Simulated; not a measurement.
# Angle-resolved view of the (110) face of bcc Li (6-atom slab), part 2 of 2

How far below the vacuum do the levels of the (110) face of bcc Li (6-atom slab) lie, and where along the normal do they sit?

DFT, PBEsol, plane-wave PAW, default files, scalar-relativistic.

So far. Step 2 (The crystal that the slab is cut from): At the Fermi level the DOS is 0.48 states/eV a cell.

**4. Layer-resolved bands, DOS and potential (continued)**

A(k,E), total over k along the path and E. Zero: Fermi level.

Ten even steps from '0' (0.00 eV⁻¹) to '9' (7.14 eV⁻¹), each cell a mean:
```
134310000000000111100000000000
125210000010000110200100000100
124111000111001011112110000210
123112000211012210163111001110
221211222113241001143112222123
100211222112942211223111221127
000211101112232112202111001112
000121121113013222101111221121
000021101121001332000311001120
000021121120000010000121221210
000012111210000000000022112200
000002222200000000000012223100
000000333000000000000002332000
000000010000000000000000100000
000000000000000000000000000000
000000000000000000000000000000
000000000000000000000000000000
000000000000000000000000000000
000000000000000000000000000000
000000000000000000000000000000
000000000000000000000000000000
000000000000000000000000000000
```
Columns: k along the path (Å⁻¹) from 0 to 6.74 (not evenly spaced); rows upwards: E (eV) from -7.7 to 2.65.

A(k,E), top over k along the path and E. Zero: Fermi level.

Ten even steps from '_' (0.00 eV⁻¹) to '@' (2.38 eV⁻¹), each cell a mean:
```
..::==--..__________..________..::::..____..________________
..::++::..__________..________::..__::____..__________..____
..::==......______..::______..__..::::..::..::________::..__
..::--....::______::....__..::::..__..**--..::..____..::..__
--::..::....::::::::..--::==..____....==--....::::::::..::--
..____::....::--::....::@@==::::....::::::......--::....::##
______::..............::::--::....::::__::................::
______..::....::::....::__..--::::--..__........::::....::..
________::....__....::..____..----::______--....____....::__
________::....::....::____________________..::..::::..::..__
________..::......::..______________________::::....::::____
__________::::::::::________________________..--::::--..____
____________::----____________________________::----..______
______________..________________________________..__________
____________________________________________________________
____________________________________________________________
____________________________________________________________
____________________________________________________________
____________________________________________________________
____________________________________________________________
____________________________________________________________
____________________________________________________________
```
Columns: k along the path (Å⁻¹) from 0 to 6.74 (not evenly spaced); rows upwards: E (eV) from -7.7 to 2.65.

A(k,E), middle over k along the path and E. Zero: Fermi level.

Ten even steps from '0' (0.00 eV⁻¹) to '9' (2.38 eV⁻¹), each cell a mean:
```
134310000000000011100000000000
125100000000001100200100000000
124110000011001001112110000110
113101000101012110263111001111
221210111013241001133101111023
200211011012952221223110110127
000211000112232112211111001122
000121111113012212101211111121
000011101121002332000311001120
000021121120000110000121221210
000012212210000000000122112200
000002221200000000000022222100
000000333100000000000002332000
000000010000000000000000110000
000000000000000000000000000000
000000000000000000000000000000
000000000000000000000000000000
000000000000000000000000000000
000000000000000000000000000000
000000000000000000000000000000
000000000000000000000000000000
000000000000000000000000000000
```
Columns: k along the path (Å⁻¹) from 0 to 6.74 (not evenly spaced); rows upwards: E (eV) from -7.7 to 2.65.

Peaks of A(k,E) at the labelled points: for each region the eleven nearest the zero at most, each over 6 % of that point's highest, and the highest may be left out; weight and spread sum the levels within three half widths or 0.3 eV, so near peaks share levels. Peaks of the spectral function:

| point | weight on | E (eV) | A (1/eV) | weight near the peak | rms spread of levels (eV) |
| --- | --- | --- | --- | --- | --- |
| (½,0) | total | 0.26 | 2.653 | 2 | 0.148 |
| (½,0) | total | 0.52 | 2.694 | 2 | 0.148 |
| (½,0) | total | 1.26 | 2.354 | 1 | 0 |
| (½,0) | total | 2.2 | 2.363 | 1 | 0 |
| (½,0) | top | 0.28 | 0.812 | 0.717 | 0.144 |
| (½,0) | top | 0.54 | 1.1 | 0.717 | 0.144 |
| (½,0) | top | 1.26 | 0.703 | 0.292 | 0 |
| (½,0) | top | 2.2 | 0.746 | 0.314 | 0 |
| (½,0) | middle | 0.26 | 1.034 | 0.565 | 0.118 |
| (½,0) | middle | 1.26 | 0.947 | 0.416 | 0 |
| (½,0) | middle | 2.2 | 0.87 | 0.371 | 0 |
| Γ | total | -3.42 | 2.76 | 2 | 0.134 |
| Γ | total | -3.18 | 2.83 | 2 | 0.134 |
| Γ | total | -2.62 | 2.441 | 1 | 0 |
| Γ | total | -1.84 | 2.324 | 1 | 0 |
| Γ | total | -0.94 | 2.295 | 1 | 0 |
| Γ | total | -0.02 | 2.425 | 1 | 0 |
| Γ | total | 0.44 | 2.385 | 1 | 0 |
| Γ | top | -3.18 | 1.103 | 0.682 | 0.129 |
| Γ | top | -2.62 | 0.778 | 0.312 | 0 |
| Γ | top | -1.84 | 0.777 | 0.334 | 0 |
| Γ | top | -0.94 | 0.797 | 0.346 | 0 |
| Γ | top | -0.02 | 1.033 | 0.436 | 0 |
| Γ | top | 0.44 | 0.891 | 0.369 | 0 |
| Γ | middle | -3.44 | 1.158 | 0.635 | 0.111 |
| Γ | middle | -2.62 | 0.883 | 0.376 | 0 |
| Γ | middle | -1.84 | 0.765 | 0.331 | 0 |
| Γ | middle | -0.94 | 0.693 | 0.307 | 0 |
| Γ | middle | -0.02 | 0.337 | 0.121 | 0 |
| Γ | middle | 0.44 | 0.572 | 0.251 | 0 |
| (0,½) | total | 0.04 | 8.385 | 6 | 0.132 |
| (0,½) | top | 0.04 | 2.75 | 2.006 | 0.134 |
| (0,½) | middle | 0.02 | 2.89 | 1.986 | 0.128 |
| (½,½) | total | 0.04 | 8.385 | 6 | 0.132 |
| (½,½) | top | 0.04 | 2.75 | 2.006 | 0.134 |
| (½,½) | middle | 0.02 | 2.89 | 1.986 | 0.128 |
| (½,−½) | total | 0.04 | 8.385 | 6 | 0.132 |
| (½,−½) | top | 0.04 | 2.75 | 2.006 | 0.134 |
| (½,−½) | middle | 0.02 | 2.89 | 1.986 | 0.128 |

* holds the states left over by the projection beside any projected weight of its own. Table of DOS by E, zero at the Fermi level; read off at these points; values in states/eV/cell:

| E (eV) | total | Li 2s | Li 2p* |
| --- | --- | --- | --- |
| -5.28 | 0 | 0 | 0 |
| -4.97 | 0 | 0 | 0 |
| -4.78 | 0 | 0 | 0 |
| -4.47 | 0 | 0 | 0 |
| -4.28 | 0 | 0 | 0 |
| -3.98 | 0 | 0 | 0 |
| -3.77 | 5.8e-4 | 5.7e-4 | 0 |
| -3.48 | 0.186 | 0.186 | 5.0e-4 |
| -3.27 | 0.541 | 0.539 | 0.00209 |
| -2.98 | 0.962 | 0.955 | 0.00668 |
| -2.77 | 0.989 | 0.980 | 0.00944 |
| -2.48 | 1.36 | 1.34 | 0.0213 |
| -2.27 | 1.50 | 1.47 | 0.0287 |
| -1.98 | 1.57 | 1.53 | 0.0437 |
| -1.77 | 1.79 | 1.73 | 0.0634 |
| -1.48 | 2.03 | 1.94 | 0.0985 |
| -1.27 | 1.91 | 1.79 | 0.118 |
| -0.97 | 2.15 | 1.96 | 0.183 |
| -0.78 | 2.48 | 2.20 | 0.271 |
| -0.47 | 2.34 | 1.98 | 0.354 |
| -0.28 | 2.77 | 2.21 | 0.567 |
| 0.03 | 2.92 | 2.02 | 0.902 |
| 0.23 | 3.63 | 2.09 | 1.54 |
| 0.33 | 3.83 | 1.98 | 1.84 |
| 0.53 | 3.64 | 1.63 | 2.01 |
| 0.72 | 3.49 | 1.33 | 2.16 |
| 1.02 | 2.85 | 0.953 | 1.90 |
| 1.23 | 2.83 | 0.881 | 1.95 |
| 1.52 | 2.37 | 0.496 | 1.87 |
| 1.73 | 1.89 | 0.367 | 1.52 |
| 2.02 | 1.43 | 0.258 | 1.18 |
| 2.23 | 1.09 | 0.152 | 0.941 |
| 2.52 | 1.09 | 0.138 | 0.949 |
| 2.73 | 0.974 | 0.124 | 0.850 |
| 3.02 | 3.51 | 1.30 | 2.21 |
| 3.23 | 5.30 | 2.21 | 3.10 |
| 3.52 | 5.12 | 1.31 | 3.81 |
| 3.73 | 4.38 | 0.966 | 3.42 |
| 4.03 | 3.75 | 0.648 | 3.11 |

This run's widths, added to any smearing of the DOS itself: Gaussian 0.45 eV, Lorentzian 0.2 eV plus 0.03 an eV of depth. Table of intensity by binding energy, zero at the Fermi level; values in % of the maximum within 13 eV:

| binding energy (eV) | 21.2 eV | 150 eV | 1486.7 eV | 5950 eV = 8047.8 eV |
| --- | --- | --- | --- | --- |
| -1.43 | 1.76 | 1.75 | 1.76 | 1.76 |
| -1.12 | 2.43 | 2.42 | 2.42 | 2.42 |
| -0.93 | 3.16 | 3.15 | 3.15 | 3.15 |
| -0.62 | 5.52 | 5.48 | 5.48 | 5.48 |
| -0.33 | 15.3 | 15.1 | 15.1 | 15.1 |
| -0.12 | 35.6 | 35.1 | 34.9 | 34.9 |
| -0.03 | 50.3 | 49.7 | 49.4 | 49.4 |
| 0.17 | 79.1 | 78.3 | 77.9 | 77.9 |
| 0.47 | 98.2 | 97.9 | 97.7 | 97.7 |
| 0.68 | 99.9 | 100.0 | 100.0 | 100.0 |
| 0.97 | 95.4 | 95.7 | 96.1 | 96.1 |
| 1.27 | 89.8 | 90.2 | 90.9 | 91.0 |
| 1.48 | 87.0 | 87.4 | 88.3 | 88.4 |
| 1.77 | 80.1 | 80.5 | 81.6 | 81.7 |
| 2.08 | 71.2 | 71.5 | 72.7 | 72.9 |
| 2.38 | 63.4 | 63.6 | 64.9 | 65.0 |
| 2.58 | 56.9 | 56.9 | 58.3 | 58.4 |
| 2.88 | 45.1 | 45.0 | 46.4 | 46.5 |
| 3.17 | 31.4 | 31.1 | 32.4 | 32.5 |
| 3.38 | 21.0 | 20.8 | 21.7 | 21.8 |
| 3.67 | 9.06 | 8.96 | 9.37 | 9.40 |
| 3.98 | 4.03 | 4.00 | 4.15 | 4.16 |
| 4.17 | 2.77 | 2.76 | 2.84 | 2.85 |
| 4.47 | 1.87 | 1.87 | 1.92 | 1.92 |
| 4.78 | 1.39 | 1.39 | 1.42 | 1.43 |
| 4.97 | 1.18 | 1.18 | 1.21 | 1.21 |
| 5.28 | 0.948 | 0.946 | 0.967 | 0.969 |

Maxima picked by a test of local sharpness, so broad peaks and shoulders can be missing; peaks within 0.45 eV of a curve's cut are left out. Valence peaks, by row:

| photon energy (eV) | binding energy (eV) | height (% of the maximum within 13 eV) | main shell | its share (%) |
| --- | --- | --- | --- | --- |
| 21.2 | 0.65 | 100 | Li 2s | 98 |
| 150 | 0.65 | 100 | Li 2s | 99.73 |
| 1487 | 0.65 | 100 | Li 2s | 99.98 |
| 5950 | 0.65 | 100 | Li 2s | 100 |
| 8048 | 0.65 | 100 | Li 2s | 100 |

From the Fermi level. Planar mean, electrostatic potential against z:

z (Å), planar mean, electrostatic potential (eV) and a bar from the least value:
```
      0.0       3.17 ##############################
      0.5       3.17 ##############################
      1.0       3.17 ##############################
      1.5       3.17 ##############################
      2.0       3.17 ##############################
      2.5       3.17 ##############################
      3.0       3.16 ##############################
      3.5       3.14 ##############################
      4.0       3.10 ##############################
      4.5       2.97 #############################
      5.0       2.66 ############################
      5.5       1.92 #########################
      6.0       0.37 ##################
      6.5      -3.24 ###
      7.0      -3.48 ##
      7.5       0.49 ###################
      8.0       1.47 #######################
      8.5      -0.32 ###############
      9.0      -3.80 #
      9.5      -1.69 ##########
     10.0       1.36 ######################
     10.5       1.43 #######################
     11.0      -1.35 ###########
     11.5      -3.93 
     12.0      -0.68 ##############
     12.5       1.70 ########################
     13.0       1.50 #######################
     13.5      -1.50 ###########
     14.0      -3.94 
     14.5      -0.55 ##############
     15.0       1.60 #######################
     15.5       1.11 #####################
     16.0      -2.44 #######
     16.5      -3.45 ##
     17.0       0.31 ##################
     17.5       1.51 #######################
     18.0      -0.16 ################
     18.5      -4.01 
     19.0      -2.53 ######
     19.5       0.75 ####################
     20.0       2.10 ##########################
     20.5       2.74 ############################
     21.0       3.01 #############################
     21.5       3.11 ##############################
     22.0       3.15 ##############################
     22.5       3.16 ##############################
     23.0       3.17 ##############################
     23.5       3.17 ##############################
     24.0       3.17 ##############################
     24.5       3.17 ##############################
     25.0       3.17 ##############################
```

Window up to 4.0 eV. Shell moments, by row:

| element | shell | occupied states an atom | centre of occupied part (eV) | rms width of occupied part (eV) | centre up to the window's top (eV) | rms width up to the window's top (eV) |
| --- | --- | --- | --- | --- | --- | --- |
| Li | 2s | 0.9091 | -1.42 | 0.9094 | -0.07616 | 1.952 |
| Li | 2p* | 0.09091 | -0.6386 | 0.599 | 2.114 | 1.426 |

Recipe: projected DOS times atomic cross section and asymmetry factor (linear light, 10° from the polarisation), occupied states only, Fermi edge at 20 K, a Lorentzian width of 0.2 eV growing by 0.03 eV per eV of binding energy, and a resolution of 0.45 eV. Each atom is damped by exp[−depth/(λ cos θ)], θ = 0° from the normal, λ from the universal curve. Curves are cut 10 eV under the photon energy, above any shell that the free atom's threshold puts out of reach, or at the lower edge of the window: 5.3 eV at 21.2 eV, 5.3 eV at 150 eV, 5.3 eV at 1486.7 eV, 5.3 eV at 5950 eV and 5.3 eV at 8047.8 eV. A star in tables and legends marks shells that hold the states left over by the projection (9.1 % of the filled ones), a stand-in for orbitals that the files don't project on. Matrix elements of the solid and inelastic losses aren't modelled, nor non-dipole terms, which matter above 3 keV.

Share of each shell in the spectrum's area (%), by photon energy:

| shell | 21.2 eV | 150 eV | 1486.7 eV | 5950 eV | 8047.8 eV |
| --- | --- | --- | --- | --- | --- |
| Li 2s | 98.7 | 99.8 | 100.0 | 100.0 | 100.0 |

Cross sections used, in Mb an electron:

| shell | 21.2 eV | 150 eV | 1486.7 eV | 5950 eV | 8047.8 eV |
| --- | --- | --- | --- | --- | --- |
| Li 2s | 0.47 | 0.0070 | 1.1e-5 | 1.3e-7 | 4.6e-8 |

Regions along c: top from 15.1 to 22.6 Å, middle from 10.3 to 15.1 Å.

States with weight above 0.08 nearest the zero at (½,0) of the zone, within the window kept, -3.4 to 2.6 eV (levels that the program groups as degenerate share a row):

| E (eV) | weight, total | weight, top | weight, middle |
| --- | --- | --- | --- |
| 0.25 | 1.00 | 0.27 | 0.45 |
| 0.54 | 1.00 | 0.44 | 0.11 |
| 1.26 | 1.00 | 0.29 | 0.42 |
| 2.21 | 1.00 | 0.31 | 0.37 |

States with weight above 0.08 nearest the zero at Γ of the zone, within the window kept, -3.4 to 2.6 eV (levels that the program groups as degenerate share a row):

| E (eV) | weight, total | weight, top | weight, middle |
| --- | --- | --- | --- |
| -3.44 | 1.00 | 0.25 | 0.49 |
| -3.17 | 1.00 | 0.43 | 0.14 |
| -2.61 | 1.00 | 0.31 | 0.38 |
| -1.85 | 1.00 | 0.33 | 0.33 |
| -0.93 | 1.00 | 0.35 | 0.31 |
| -0.02 | 1.00 | 0.44 | 0.12 |
| 0.44 | 1.00 | 0.37 | 0.25 |

States with weight above 0.08 nearest the zero at (0,½) of the zone, within the window kept, -3.4 to 2.6 eV (levels that the program groups as degenerate share a row):

| E (eV) | weight, total | weight, top | weight, middle |
| --- | --- | --- | --- |
| -0.07 | 2.00 | 0.64 | 0.72 |
| 0.06 | 2.00 | 0.64 | 0.71 |
| 0.26 | 2.00 | 0.72 | 0.56 |

States with weight above 0.08 nearest the zero at (½,½) of the zone, within the window kept, -3.4 to 2.6 eV (levels that the program groups as degenerate share a row):

| E (eV) | weight, total | weight, top | weight, middle |
| --- | --- | --- | --- |
| -0.07 | 2.00 | 0.64 | 0.72 |
| 0.06 | 2.00 | 0.64 | 0.71 |
| 0.26 | 2.00 | 0.72 | 0.56 |

The largest force component on a free atom is 0.007 eV/Å, so the atoms are at rest for these settings too. At the Fermi level the DOS is 2.89 states/eV a cell.

**5. Summary of results**

```json
{"work function": "3.17 eV"}
```

**Reading.** The Fermi level of the (110) face of bcc Li (6-atom slab) lies 3.17 eV below the vacuum. No level with weight over 0.3 between −3.0 and 2.7 eV at the labelled points has over 36 % of its weight in the top region and under 6 % in the middle, the test used here for a surface state; levels near these limits can still be surface states of a thicker slab. Small or evenly spaced maxima in the DOS and spectra can be ripples of the k-mesh or the slab's few quantum-well levels. The slab's own atoms span 11.8 Å, so bulk bands appear as a few quantum-well levels, and states of the two faces can mix.

Measured cost of the runs behind these results (PBEsol, Li, cutoff 420 eV), all on 4 threads of AMD EPYC 7R13 (Zen 3), shared host:

| run | atoms | k-mesh | dense mesh | wall time |
| --- | --- | --- | --- | --- |
| SCF, fields at the nuclei and DOS | 1 | 16×16×16 | 22×22×22 | 3 s |
| relaxation of atoms | 6 | 16×16×1 | – | 12 s |
| SCF, states at listed k-points, fields at the nuclei and DOS | 6 | 20×20×1 | – | 10 s |

[Logs are printed without paths, hosts, clocks, repeated set-up lines and the standing remarks that a program may print on its own settings, such as how far it seeks lower states.]

[Hosts, paths, dates, database ids (printed as entryN), source tags and the programs' standing remarks are cut or masked in the printed files.]

[Maps of the electrostatic potential energy from the program leave out the sawtooth potential of an applied field or a dipole correction, so their vacuum need not be flat; work functions include it.]
